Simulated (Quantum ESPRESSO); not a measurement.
# BaTiO3: pressure against volume, fitted and tested on a withheld row

System: BaTiO3, 1 Ba, 1 Ti and 3 O in the cell, space group Pm-3m. From the study “BaTiO3 (Pm-3m): modes at Γ and the response to a field”.

Method: DFT LDA, scalar-relativistic, plane waves, JTH PAW pseudopotentials (Quantum ESPRESSO 7.5). Settings shared by all rows: cutoff 60 Ry, 8×8×8 k-mesh, fixed occupations, SCF threshold 1.00e-12 Ry. Spin-orbit coupling is left out, which can matter for the heavy elements here.

Each row is one run; the cell is scaled evenly and the fractional positions agree within 0.0002.

Results; the value marked ? is withheld (times on 4 MPI ranks of Arm Neoverse V1, shared host):

| volume (Å³/atom) | pressure (GPa) | time |
| --- | --- | --- |
| 11.547 | 13.40 | 34 s |
| 11.916 | 5.93 | 30 s |
| 12.285 | ? | 41 s |
| 12.653 | -5.78 | 66 s |
| 13.022 | -10.32 | 43 s |

Q: Fit the rows given and predict the pressure at volume = 12.285 Å³/atom.

**Law.** The bulk modulus is B = −dP/d ln V, and it changes with volume, so the pressure is fitted as a parabola in u = ln(V/12.285). In symbols, P = c0 + c1 u + c2 u², with pressure in GPa.

**Fit.** Least squares on 4 rows gives c0 = -0.42011, c1 = -195.483 and c2 = 442.429.

| volume (Å³/atom) | u | computed | fit | computed − fit |
| --- | --- | --- | --- | --- |
| 11.547 | -0.061953 | 13.40 | 13.389 | 0.011 |
| 11.916 | -0.030497 | 5.93 | 5.953 | -0.023 |
| 12.653 | 0.029515 | -5.78 | -5.804 | 0.024 |
| 13.022 | 0.058261 | -10.32 | -10.307 | -0.013 |

At V = 12.285, where u = 0, the slope gives B = −dP/d ln V = 195 GPa. The fit crosses zero pressure at u = -0.00214, V = 12.26 Å³/atom.

**Prediction.** At volume = 12.285 Å³/atom, u = 0, so the law predicts -0.420 GPa. The computed value is -0.41 GPa, 0.010 above the prediction. The row lies between fitted rows, so this is an interpolation.

[Hosts, paths, dates, database ids (printed as entryN), source tags and the programs' standing remarks are cut or masked in the printed files.]
